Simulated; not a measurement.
## From PBE to G0W0: MoS2 (2H monolayer)

Aim: the quasiparticle gap of MoS2 (2H monolayer), starting from PBE.

Program: an electronic-structure code. Level of theory: PBE, then G0W0 on it, plane waves, PAW. Results are calculated unless marked as measured.

**Experimental background.**

- Gap 1.93 eV: optical gap: neutral exciton X0 PL emission, lower end of the reported range 1.93-1.95 eV across samples; photoluminescence; 4 K; monolayer (exfoliated monolayers encapsulated in hBN on SiO2/Si; range covers flux-grown and commercial crystals) on hBN (“Single crystals of the layered dichalcogenides MoS2 and WS2 grown by liquid phase transport”, 2019, arxiv:1906.06769).

- Gap 2.161 ± 0.003 eV: free-particle direct gap at K; magneto-absorption of Rydberg excitons; 4 K; monolayer (exfoliated monolayer encapsulated in hBN, sample 1) (“Revealing exciton masses and dielectric properties of monolayer semiconductors with high magnetic fields”, 2019, pmc:6744484).

- Gap 2.5 eV: fundamental (single-particle) direct gap, lower bound from photocurrent onset; photocurrent spectroscopy; 77 K; monolayer (suspended monolayer device) (“Probing excitonic states in suspended two-dimensional semiconductors by photocurrent spectroscopy”, 2014, pmc:4198869).

- Gap 2.75 eV: quasiparticle (electronic) gap from STS, without graphene; scanning tunnelling spectroscopy; 77 K; monolayer (“Slow cooling and efficient extraction of C-exciton hot carriers in MoS2 monolayer”, 2017, pmc:5227064).

- Gap 1.9 eV: optical gap, neutral exciton (X) peak from PL; photoluminescence, 488 nm excitation; 300 K; monolayer (exfoliated monolayer on SiO2/Si, measured in ambient air; approximate value) on SiO2/Si (“Experimental verification of SO2 and S desorption contributing to defect formation in MoS2 by thermal desorption spectroscopy”, 2022, pmc:9846482).

This is a selection; 32 further reports are not listed.

**1. Starting point**

The cell holds 3 atoms: 1 Mo and 2 S. Its edges and angles: a = 3.468 Å, b = 3.468 Å, c = 34.000 Å, α = 90.0°, β = 90.0°, γ = 120.0°. Vacuum lies along c.

Coordinates:

```cif
data_structure
_symmetry_space_group_name_H-M 'P 1'
_symmetry_Int_Tables_number 1
_cell_length_a 3.4682
_cell_length_b 3.4682
_cell_length_c 34.0000
_cell_angle_alpha 90.000
_cell_angle_beta 90.000
_cell_angle_gamma 120.000
_cell_volume 354.17
loop_
_atom_site_label
_atom_site_type_symbol
_atom_site_fract_x
_atom_site_fract_y
_atom_site_fract_z
_atom_site_occupancy
Mo1 Mo 0.33333 0.66667 0.50000 1
S2 S 0.66667 0.33333 0.54980 1
S3 S 0.66667 0.33333 0.45020 1
```

The start is a generated structure, not a measured one. The default PAW set here is soft_1. Its files were made with PBE. The Coulomb interaction is cut off across the vacuum.

**2. Relaxing the structure**

Gaps follow bond lengths, so the structure is brought to rest first.

This step: DFT, PBE, plane waves, PAW.

The input, input.yaml:

```yaml
crystal:
  lattice:
    - [3.46818458, 0.0, 0.0]
    - [-1.73409229, 3.0035359513, 0.0]
    - [0.0, 0.0, 34.0]
  atoms:
    - { symbol: Mo, position: [0.3333333333, 0.6666666667, 0.5] }
    - { symbol: S, position: [0.6666666667, 0.3333333333, 0.5497979259] }
    - { symbol: S, position: [0.6666666667, 0.3333333333, 0.4502020741] }
  periodic: [true, true, false]
kpoints:
  mp_grid: { grid: [9, 9, 1] }
hamiltonian:
  xc: pbe
  pseudopotentials: { kind: paw, paw: { folder: "./paw" } }
scf:
  occupations: { method: fermi_dirac, width: 0.02 }
relax:
  f_tol: 0.01
  max_steps: 100
  cell: {}
```

Launch:

```console
dft run input.yaml --threads 3 --pin off --max-ram 92160MiB --backend cuda --events-out ev --progress --plain --runs-dir out --devices 1 --max-vram 13GiB
```

Numbers of over 12 decimals in the logs are rounded to 6 here.

Output:

```text
GPUs: using 1 of 1 available (devices: 1).
Engine: dft, x86_64-unknown-linux-gnu
Pseudopotentials: kind: paw
Pseudopotential: Mo, paw, valence charge 14, recommended cutoff 420 eV (normal), <dir>
Pseudopotential: S, paw, valence charge 6, recommended cutoff 420 eV (normal), <dir>
Functional definition: PBE
  parameter kappa = 0.804
  parameter beta = 0.066725
  exchange = pbe_x(kappa = kappa, mu = beta*pi^2/3)
  correlation = pbe_c(beta = beta)
device memory: the entry about to start is reckoned to put 1.4 GiB on a device that reports 71.2 GiB free (of which the cap on the GPU budget leaves the run 13.0 GiB)
GPU FFT provider: cuFFT
GPU libraries: cuBLAS 13.8.2, cuFFT 12.4.0, cuSOLVER 12.3.4
Crystal: 3 atoms, lattice volume = 354.172 Å³
Basis set: ecut = 420 eV, 6923 PW (Γ), exchange–correlation on 48×48×480 points (8 copies of the dense FFT grid, shifted against one another)
Bands: 17, of which v1, the nominal top of the filled ones, is band 13 counted from 1 (12 counted from 0)
Symmetry: 12 space group operations
Space group: P-6m2 (ITA 187), of the structure as read, at distance tolerance 7.1e-5 Å
k-points: 12 of 81 (time reversal used)
Non-local potential: Mo, projectors of the file, l = 0: 3, l = 1: 2, l = 2: 2, l = 3: 1
Non-local potential: S, projectors of the file, l = 0: 2, l = 1: 2, l = 2: 1
PAW form: soft (Blöchl's): semilocal exchange-correlation on the pseudo side does not see the compensation charge
PAW one-centre angular grid: Mo, 590 points (default); XC on 64 Gauss nodes
PAW one-centre angular grid: S, 110 points (default); XC on 64 Gauss nodes
Initial density: superposition of atomic densities (neutral atoms: chi_scale 0, normalization atom)
Initial wavefunctions: pseudopotential atomic-orbital guess
GPU buffer pool allocated for 138240 grid points (all kernels)
GPU transforms: local potential and band sums: pruned to the plane-wave sphere, on 24×24×225
Functional: x = pbe(κ = 0.804, μ = 0.219515), c = pbe(β = 0.066725)
SCF iter   1: F=—  HF=-6763.891777 eV  |F-HF|=—  |Δ(HF+E_count)|=         —  Δρ=4.19e-2  dr2=1.32e1  ethr=3.10e-3  ⟨swp⟩=15.9  Hψ=2033  notcnv=0
preconditioner: auto → Resta (q_TF=auto, 1.765 Å⁻¹)  ε∞=2.2  [insulator: Δε(μ)=1.258 eV  Ē_g=7.785 eV  σ=0.020 eV  W_gap=1.00  n_scr=18 (ndim 8)  ℏωp=8.4 eV  f_vac=0.779  D(μ)=0.00/eV (n_scr^D=0)  ε∞_Penn≈2.2  vacuum switching on, ρ_ref=4.4e-3 e/Å³]
SCF iter   2: F=—  HF=-6766.074425 eV  |F-HF|=—  |Δ(HF+E_count)|=    2.18e0  Δρ=7.25e-2  dr2=5.55e1  ethr=3.10e-3  ⟨swp⟩=5.1  Hψ=819  notcnv=0  recentre
preconditioner: auto → LDOS  [metal: Δε(μ)=0.007 eV  Ē_g=5.983 eV  σ=0.020 eV  W_gap=0.09  n_scr=18 (ndim 8)  ℏωp=8.4 eV  f_vac=0.783  D(μ)=5.34/eV (n_scr^D=16)  β→1.0]
SCF iter   3: F=—  HF=-6762.070082 eV  |F-HF|=—  |Δ(HF+E_count)|=    4.00e0  Δρ=2.05e-2  dr2=2.96e0  ethr=3.10e-3  ⟨swp⟩=5.1  Hψ=701  notcnv=0
SCF iter   4: F=—  HF=-6761.693723 eV  |F-HF|=—  |Δ(HF+E_count)|=   3.76e-1  Δρ=8.17e-3  dr2=6.41e-1  ethr=3.10e-3  ⟨swp⟩=4.0  Hψ=639  notcnv=0
SCF iter   5: F=—  HF=-6761.622500 eV  |F-HF|=—  |Δ(HF+E_count)|=   7.12e-2  Δρ=2.87e-3  dr2=6.12e-2  ethr=2.47e-3  ⟨swp⟩=2.0  Hψ=372  notcnv=0
SCF iter   6: F=—  HF=-6761.617818 eV  |F-HF|=—  |Δ(HF+E_count)|=   4.68e-3  Δρ=4.21e-4  dr2=9.06e-4  ethr=2.36e-4  ⟨swp⟩=3.4  Hψ=441  notcnv=0
SCF iter   7: F=—  HF=-6761.617605 eV  |F-HF|=—  |Δ(HF+E_count)|=   2.13e-4  Δρ=2.71e-4  dr2=6.79e-4  ethr=3.49e-6  ⟨swp⟩=3.6  Hψ=506  notcnv=0
SCF iter   8: F=—  HF=-6761.617525 eV  |F-HF|=—  |Δ(HF+E_count)|=   8.01e-5  Δρ=4.03e-5  dr2=1.43e-5  ethr=2.61e-6  ⟨swp⟩=1.8  Hψ=251  notcnv=0
SCF iter   9: F=—  HF=-6761.617575 eV  |F-HF|=—  |Δ(HF+E_count)|=   5.01e-5  Δρ=2.04e-5  dr2=1.68e-6  ethr=5.48e-8  ⟨swp⟩=3.2  Hψ=426  notcnv=0
SCF iter  10: F=—  HF=-6761.617574 eV  |F-HF|=—  |Δ(HF+E_count)|=   3.63e-7  Δρ=9.72e-6  dr2=6.86e-7  ethr=6.46e-9  ⟨swp⟩=3.3  Hψ=407  notcnv=0
SCF iter  11: F=-6761.617574 eV  HF=-6761.617574 eV  |F-HF|=1.44e-9  |Δ(HF+E_count)|=   8.71e-8  Δρ=1.16e-6  dr2=2.84e-9  ethr=3.85e-10  ⟨swp⟩=5.6  Hψ=1131  notcnv=0
SCF 1 converged in 11 iterations: F = -6761.617574 eV  dr2 = 2.84e-9
  greatest PAW one-centre occupation: 0.999 electrons in one spin orbital (limit 2), on the Mo atom at site 0 (counted from 0), in its partial waves of l = 0
relax step   1: F+E_penalty+E_count = -6761.61757417 eV  Δ(F+E_penalty+E_count) = +0.000e0 eV  max|allowed force component| = 2.728e0 eV/Å  Δτ_max = 0.0000 Å  P = -13.260 N/m  Ω = 354.172 Å³  fix = [c, alpha, beta]  reactions: c -0.000 N/m  (11 SCF iters, dr2 threshold 1.00e-7 eV, accepted)
[...]
relax step   2: F+E_penalty+E_count = -6762.41567098 eV  Δ(F+E_penalty+E_count) = -7.981e-1 eV  max|allowed force component| = 1.519e-1 eV/Å  Δτ_max = 0.1902 Å  P = -9.399 N/m  Ω = 344.812 Å³  energy of the carried Pulay correction = +1.471e-4 eV  fix = [c, alpha, beta]  reactions: c -0.000 N/m  (7 SCF iters, dr2 threshold 3.00e-7 eV, accepted)
[...]
relax step   3: F+E_penalty+E_count = -6762.79935194 eV  Δ(F+E_penalty+E_count) = -3.837e-1 eV  max|allowed force component| = 4.285e-1 eV/Å  Δτ_max = 0.0145 Å  P = -2.596 N/m  Ω = 312.059 Å³  energy of the carried Pulay correction = +6.945e-4 eV  fix = [c, alpha, beta]  reactions: c -0.000 N/m  (8 SCF iters, dr2 threshold 3.00e-7 eV, accepted)
[...]
relax step   4: F+E_penalty+E_count = -6762.84737640 eV  Δ(F+E_penalty+E_count) = -4.802e-2 eV  max|allowed force component| = 1.289e-1 eV/Å  Δτ_max = 0.0590 Å  P = +0.812 N/m  Ω = 294.869 Å³  energy of the carried Pulay correction = +1.004e-3 eV  fix = [c, alpha, beta]  reactions: c +0.000 N/m  (7 SCF iters, dr2 threshold 3.00e-7 eV, accepted)
[...]
relax step   5: F+E_penalty+E_count = -6762.85184673 eV  Δ(F+E_penalty+E_count) = -4.470e-3 eV  max|allowed force component| = 6.733e-3 eV/Å  Δτ_max = 0.0137 Å  P = -0.066 N/m  Ω = 298.827 Å³  energy of the carried Pulay correction = +9.313e-4 eV  fix = [c, alpha, beta]  reactions: c -0.000 N/m  (6 SCF iters, dr2 threshold 3.00e-7 eV, accepted)
[...]
relax step   6: F+E_penalty+E_count = -6762.85186142 eV  Δ(F+E_penalty+E_count) = -1.469e-5 eV  max|allowed force component| = 7.263e-4 eV/Å  Δτ_max = 0.0000 Å  P = -0.004 N/m  Ω = 298.647 Å³  energy of the carried Pulay correction = +9.346e-4 eV  fix = [c, alpha, beta]  reactions: c -0.000 N/m  (6 SCF iters, dr2 threshold 5.99e-9 eV, accepted)
[...]
relax step   7: F+E_penalty+E_count = -6762.85071412 eV  Δ(F+E_penalty+E_count) = +1.147e-3 eV  max|allowed force component| = 7.802e-5 eV/Å  Δτ_max = 0.0000 Å  P = -0.002 N/m  Ω = 298.647 Å³  fix = [c, alpha, beta]  reactions: c -0.000 N/m  stress off target by 1.90e-3 N/m on what of the cell is left free  SCF on the basis re-selected at this cell (its energy is not comparable with the rows above)  (8 SCF iters)
basis re-selected at this cell: Δ(F+E_penalty+E_count) = +1.147e-3 eV, ΔP = +0.002 N/m vs the last step (what re-selecting the basis moved, of the pressure what is left beyond the Pulay correction that the steps carried, after the strain that the cell walked since its last selection, with what the two solves' SCF thresholds leave and, on support functions, any second-order correction that the steps lacked; it is no m [...]
SCF converged after 8 iterations
Free energy (F): -6762.850714 eV
Harris-Foulkes:  -6762.850714 eV  (|F-HF|=1.82e-11)
Internal energy: -6762.850714 eV  (E = F + TS)
E sigma→0 (E₀):  -6762.850714 eV
Fermi energy:    -5.113841 eV
--- Per-component energies (eV) ---
  E_band       = -576.048086
  E_kinetic    = 633.036712
  E_local      = -51032.840773  (includes V_loc(G=0)·N_el)
  E_nonlocal   = 216.741460
  E_hartree    = 25085.224745
  E_xc         = -353.951880
  E_vxc        = -385.039773  (∫ρ·V_xc dr)
  E_paw        = -4428.515766  (= ΣΔE_a)
  E_vpaw       = -178.395197  (= ΣTr[D̂ρ^β])
  E_aug_tail   = 0.000045  (compensation charges beyond the density's cutoff)
  E_ewald      = 23117.454742
  E_smearing   = -0.000000  (= −TS)
  E_closure    = -0.000000  (closes the sum)
  Σ components = -6762.850714   (vs F -6762.850714, Δ=0.00e0)
--- Forces (eV/Å), atoms counted from 1 ---
  atom   1  Mo     0.00000000    -0.00000000     0.00000000
  atom   2  S      0.00000000    -0.00000000    -0.00007802
  atom   3  S     -0.00000000    -0.00000000     0.00007802
  max |Σ_I F_I| component: 1.85e-17 eV/Å
--- 2D stress c σ (N/m, compression-positive) ---
       -0.001900       0.000000       0.000000
       -0.000000      -0.001900       0.000000
        0.000000       0.000000       0.000000
  P = ½ c Tr σ = -0.0019 N/m
--- Band table (eV; the first three rows and the last of 12) ---
  k-point 0: bands = [... 9 lower, -7.7054, -7.4449, -7.4449, -5.9408, -3.1868, -3.1868, -2.9392, -2.9392]
  k-point 1: bands = [... 9 lower, -8.3617, -7.7195, -7.0317, -6.0440, -3.3734, -3.3718, -3.1341, -2.8860]
  k-point 2: bands = [... 9 lower, -8.2795, -7.8734, -7.1563, -6.5082, -3.7693, -3.5099, -3.1920, -2.3067]
  k-point 11: bands = [... 9 lower, -9.4825, -8.8021, -8.0816, -5.9599, -4.2848, -2.8796, -2.4132, -1.0973]
--- Relaxed structure (6 steps of the walk, 6 accepted, 1 SCFs on fresh bases) ---
  F+E_penalty+E_count = -6762.85071412 eV   max|allowed force component| = 7.802e-5 eV/Å   (the final SCF, on the basis selected at the relaxed cell)
  cell:  # Å, volume = 298.6472 Å³
    - [3.184744, 0, 0.0]
    - [-1.592372, 2.758069, 0.0]
    - [0.0, 0.0, 34.0]
  atoms:
    - { symbol: Mo, position: [0.333333, 0.666667, 0.500000] }
    - { symbol: S, position: [0.666667, 0.333333, 0.545962] }
    - { symbol: S, position: [0.666667, 0.333333, 0.454038] }
```

The job ended after 23 s (1 × NVIDIA H100 80GB HBM3 (shared by 6 runs) with 3 threads of AMD EPYC 7R13 (Zen 3), shared host; peak memory 1 GiB; 7.5 s of CPU time).

Relaxation path:

```
step  energy less that of the first step (eV)  largest force component (eV/Å)  volume (Å³)
   1                                   0.0000                          2.7279       354.17
   2                                  -0.7981                          0.1519       344.81
   3                                  -1.1818                          0.4285       312.06
   4                                  -1.2298                          0.1289       294.87
   5                                  -1.2343                          0.0067       298.83
   6                                  -1.2343                          0.0007       298.65
  7*                                  -1.2331                          0.0001       298.65
```

Relaxation steps marked * repeat the geometry before them on a plane-wave basis chosen anew for their cell, so energy and pressure can jump there.

Forces are held to the 12 operations that the run works with; a distortion that breaks them can't arise in this run.

```
cell as run  before  after  change
      a (Å)   3.468  3.185  -8.2 %
      b (Å)   3.468  3.185  -8.2 %
```

The atoms that moved most (Å, along periodic axes as changes of fractional coordinates times the final cell, across vacuum about the mean position):

```
atom     dx     dy      dz  length
  S2  0.000  0.000  -0.130   0.130
  S3  0.000  0.000   0.130   0.130
```

The relaxed structure:

```xyz
3
Lattice="3.1847 0.0000 0.0000 -1.5924 2.7581 0.0000 0.0000 0.0000 34.0000" Properties=species:S:1:pos:R:3
Mo    0.0000    1.8387   17.0000
S     1.5924    0.9194   18.5627
S     1.5924    0.9194   15.4373
```

**3. The PBE band structure**

The cheap functional maps the bands first; the places of the edges decide which points the dearer methods must see.

The cell differs from the one that the last finished run ended in (c 34.000 → 29.500 Å).

The input, input.yaml:

```yaml
crystal:
  lattice:
    - [3.184743661, 0.0, 0.0]
    - [-1.5923718305, 2.758068915, 0.0]
    - [0.0, 0.0, 29.5]
  atoms:
    - { symbol: Mo, position: [0.3333333333, 0.6666666667, 0.5] }
    - { symbol: S, position: [0.6666666667, 0.3333333333, 0.5529730916] }
    - { symbol: S, position: [0.6666666667, 0.3333333333, 0.4470269084] }
  periodic: [true, true, false]
kpoints:
  mp_grid: { grid: [9, 9, 1] }
  band_path:
    path:
      - [0, 0, 0]
      - [0.5, 0, 0]
      - [0.3333333333333, 0.3333333333333, 0]
      - [0, 0, 0]
    npoints: 10
hamiltonian:
  xc: pbe
  pseudopotentials: { kind: paw, paw: { folder: "./paw" } }
scf:
  occupations: { method: fermi_dirac, width: 0.02 }
  n_extra_bands: 5
output:
  eigenvalues: true
  forces: true
  stress: true
  write_density: true
  write_potential: true
  elf: true
  volumetric_format: npy
```

Output:

```text
[...]
GPUs: using 1 of 1 available (devices: 1).
[...]
GPU FFT provider: cuFFT
GPU libraries: cuBLAS 13.8.2, cuFFT 12.4.0, cuSOLVER 12.3.4
Crystal: 3 atoms, lattice volume = 259.120 Å³
Basis set: ecut = 420 eV, 5127 PW (Γ), exchange–correlation on 48×48×400 points (8 copies of the dense FFT grid, shifted against one another)
Bands: 18, of which v1, the nominal top of the filled ones, is band 13 counted from 1 (12 counted from 0)
Symmetry: 12 space group operations
[...]
k-points: 12 of 81 (time reversal used)
[...]
GPU buffer pool allocated for 115200 grid points (all kernels)
[...]
SCF iter   1: F=—  HF=-6764.348542 eV  |F-HF|=—  |Δ(HF+E_count)|=         —  Δρ=4.07e-2  dr2=6.75e0  ethr=3.10e-3  ⟨swp⟩=19.6  Hψ=2620  notcnv=0
[...]
SCF iter   9: F=-6762.850713 eV  HF=-6762.850713 eV  |F-HF|=1.02e-8  |Δ(HF+E_count)|=   2.61e-7  Δρ=1.64e-6  dr2=1.22e-8  ethr=3.85e-10  ⟨swp⟩=27.3  Hψ=2895  notcnv=0
SCF 1 converged in 9 iterations: F = -6762.850713 eV  dr2 = 1.22e-8
[...]
NSCF: frozen V_eff on 31 k-points, pencils in batches of 32, up to order 80
SCF converged after 9 iterations
Free energy (F): -6762.850713 eV
[...]
Internal energy: -6762.850713 eV  (E = F + TS)
E sigma→0 (E₀):  -6762.850713 eV
Fermi energy:    -5.113962 eV
[...]
--- Forces (eV/Å), atoms counted from 1 ---
  atom   1  Mo    -0.00000000    -0.00000000    -0.00000000
  atom   2  S      0.00000000    -0.00000000    -0.00011594
  atom   3  S      0.00000000    -0.00000000     0.00011594
  max |Σ_I F_I| component: 1.53e-16 eV/Å
--- 2D stress c σ (N/m, compression-positive) ---
       -0.002191      -0.000000      -0.000000
        0.000000      -0.002191       0.000000
        0.000000       0.000000       0.000000
  P = ½ c Tr σ = -0.0022 N/m
--- Band table (eV; the first three rows and the last of 12) ---
  k-point 0: bands = [... 9 lower, -7.7055, -7.4450, -7.4450, -5.9409, -3.1869, -3.1869, -2.9393, -2.9393, ... 1 higher]
  k-point 1: bands = [... 9 lower, -8.3618, -7.7196, -7.0318, -6.0441, -3.3735, -3.3719, -3.1342, -2.8861, ... 1 higher]
  k-point 2: bands = [... 9 lower, -8.2796, -7.8735, -7.1564, -6.5083, -3.7694, -3.5100, -3.1921, -2.3068, ... 1 higher]
  k-point 11: bands = [... 9 lower, -9.4826, -8.8021, -8.0817, -5.9600, -4.2850, -2.8797, -2.4133, -1.0975, ... 1 higher]
```

The job ended after 17 s (1 × NVIDIA H100 80GB HBM3 (shared by 6 runs) with 3 threads; peak memory 0.99 GiB).

Reading the cycles: dr2 is the Hartree energy of the density residual (eV), the measure of convergence; HF is the Harris–Foulkes estimate of the energy, which meets the free energy F at convergence.

This step gave:

```yaml
filled_bands: 13
gap: 1.656 eV
valence_top_at: Γ
conduction_bottom_at: K
least_direct_gap: 1.675 eV
cell_height: 29.5 Å
thickness_between_outer_atoms: 3.125 Å
ionisation_potential_top_face: 5.941 eV
electron_affinity_top_face: 4.285 eV
```

The gap is indirect, with the least direct gap 0.019 eV higher.

The electronic bands at the labelled points (eV, zero at the top of the highest nominally filled band):

```
  point  band 10  band 11  band 12  band 13  band 14  band 15  band 16  band 17
      Γ    -1.76    -1.50    -1.50     0.00     2.75     2.75     3.00     3.00
halfway    -2.48    -1.79    -1.32    -0.72     2.17     2.35     2.89     3.77
      M    -3.16    -1.86    -0.98    -0.63     2.23     2.74     3.86     4.30
halfway    -3.12    -2.35    -1.87    -0.32     2.12     3.03     3.50     4.37
      K    -3.54    -2.86    -2.14    -0.02     1.66     3.06     3.53     4.84
halfway    -3.17    -1.96    -1.04    -0.78     1.93     2.47     2.66     4.16
      Γ    -1.76    -1.50    -1.50     0.00     2.75     2.75     3.00     3.00
```

Electrostatic potential energy in the ca plane at fractional y = 0.333, with atoms of S within 0.2 Å of it. With pseudopotentials it is smooth inside the atoms' cores, unlike the true potential.

Values in eV, 5 rows by 16 columns, each cell a mean:
```
  0   0   0   0   0   0  -8 -31 -10 -11 -31  -8   0   0   0   0
  0   0   0   0   0   0 -17 -42 -15 -16 -42 -16   0   0   0   0
  0   0   0   0   0   0  -9 -32 -11 -11 -32  -8   0   0   0   0
  0   0   0   0   0   0  -2  -6 -15 -14  -6  -2   0   0   0   0
  0   0   0   0   0   0  -2  -5 -14 -14  -5  -2   0   0   0   0
```
Columns run along c (16.0 Å, from fractional 0.20 to 0.74 of the cell; values clipped at the 3rd and 97th percentile), rows up along a (3.2 Å). Atoms in or near the plane, at fractional coordinates: S at (0.55, 0.67), S at (0.45, 0.67).

ELF in the ca plane at fractional y = 0.333, with atoms of S within 0.2 Å of it. It is the smooth field of the valence electrons, not physical close to the nuclei.

Values, 5 rows by 16 columns, each cell a mean:
```
0.00 0.00 0.00 0.00 0.02 0.33 0.82 0.72 0.45 0.46 0.72 0.82 0.32 0.02 0.00 0.00
0.00 0.00 0.00 0.00 0.04 0.52 0.90 0.24 0.49 0.50 0.24 0.90 0.51 0.04 0.00 0.00
0.00 0.00 0.00 0.00 0.02 0.34 0.82 0.70 0.45 0.46 0.70 0.82 0.32 0.02 0.00 0.00
0.00 0.00 0.00 0.00 0.00 0.04 0.25 0.42 0.26 0.26 0.42 0.25 0.04 0.00 0.00 0.00
0.00 0.00 0.00 0.00 0.00 0.03 0.23 0.41 0.24 0.24 0.41 0.23 0.03 0.00 0.00 0.00
```
Columns run along c (16.0 Å, from fractional 0.20 to 0.74 of the cell), rows up along a (3.2 Å). Atoms in or near the plane, at fractional coordinates: S at (0.55, 0.67), S at (0.45, 0.67).

(Continued in part 2 of 2.)

[Paths, hosts, dates, memory and timing lines, banners, echoed tables and standing remarks are left out of the program output.]

[Logs are printed without paths, hosts, clocks, repeated set-up lines and the standing remarks that a program may print on its own settings, such as how far it seeks lower states.]

[Runs of the session that timed out or met a known fault of the program may be left out.]

[Cells called generated may have been cut or substituted from an entry of the Crystallography Open Database or the Materials Project.]

[Hosts, paths, dates, database ids (printed as entryN), source tags and the programs' standing remarks are cut or masked in the printed files.]
